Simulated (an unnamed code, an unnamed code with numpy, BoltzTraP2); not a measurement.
# GaP: Seebeck coefficient, 300 K against p-type doping, fitted and tested on a withheld row

System: GaP, 2 Ga and 2 P in the cell, space group P6_3mc. Cell as run: a = 3.799, b = 3.799, c = 6.265 Å, angles 90.0, 90.0, 120.0°, 4 atoms. From the study “GaP: band edges, effective masses and transport”.

Method: DFT LDA, scalar-relativistic, plane waves, PAW (unnamed code). Settings shared by all rows: cutoff 420 eV. The order of the valleys is fragile: by their volume potentials in LDA the M valley drops below the Γ valley at a volume change of about -1.1 %. Semilocal functionals usually give gaps that are too small, and light masses that are too light along with them. Spin–orbit coupling is left out, which can shift and split bands of the heavier elements.

Boltzmann transport in rigid bands with a constant relaxation time, without phonon drag. Mean of the diagonal.

The table, with one value held back:

| p-type doping (cm⁻³) | Seebeck coefficient, 300 K (μV/K) |
| --- | --- |
| 1.000e17 | 686.5 |
| 1.000e18 | ? |
| 3.000e18 | 394.2 |
| 1.000e19 | 292.6 |
| 3.000e19 | 203.8 |
| 1.000e20 | 118.9 |
| 3.000e20 | 66.0 |
| 1.000e21 | 39.2 |

**Question.** Choose a law, fit it, and give the withheld Seebeck coefficient, 300 K (p-type doping = 1.000e18 cm⁻³).

**Law.** For a non-degenerate semiconductor the Seebeck coefficient moves by (k/e) ln 10 = 198 μV/K for each decade of carriers, a straight line in log10 n. Only rows with |S| over 200 μV/K (a picked bound, near the onset of degeneracy) and past any maximum of |S| are used. In symbols, S = c0 + c1 log10 n, with Seebeck coefficient, 300 K in μV/K.

**Fit.** Least squares on 4 rows: the means are 18.4885 for log10 n and 394.275 for the value; the sums about the means are Sxx = 3.45453 and Sxy = -675.267. So c1 = Sxy/Sxx = -195.473 and c0 = 394.275 − c1 × 18.4885 = 4008.28.

| p-type doping (cm⁻³) | log10 n | computed | fit | computed − fit |
| --- | --- | --- | --- | --- |
| 1.000e17 | 17 | 686.5 | 685.24 | 1.26 |
| 3.000e18 | 18.477 | 394.2 | 396.53 | -2.33 |
| 1.000e19 | 19 | 292.6 | 294.29 | -1.69 |
| 3.000e19 | 19.477 | 203.8 | 201.05 | 2.75 |

The slope is -195 μV/K a decade, 99 % of the non-degenerate 198.

**Prediction.** At p-type doping = 1.000e18 cm⁻³, log10 n = 18, so the law predicts 489.77 μV/K. The computed value is 488.3 μV/K, 1.47 below the prediction (0.3 % of it). The row lies between fitted rows, so this is an interpolation. The miss is smaller than the rms residual of the fit, 2.09.

Wall times in the study that this comes from, which may hold more runs than are used here (unnamed code, LDA, GaP, 4 atoms, cutoff 420 eV), all on 2 threads of Arm Neoverse V2, shared host:

| run | k-mesh | dense mesh | runs | wall time |
| --- | --- | --- | --- | --- |
| SCF | 6×6×4 | – | 1 | 1.7 s |
| cell relaxation | 9×9×4 | – | 2 | 7.2 to 17 s each |
| SCF, dense-mesh levels and bands, from a saved state | 9×9×4 | 18×18×10 | 1 | 24 s |
| SCF and states at listed k-points, from a saved state | 9×9×4 | – | 3 | 5.1 to 21 s each |

[Hosts, paths, dates, database ids (printed as entryN), source tags and the programs' standing remarks are cut or masked in the printed files.]
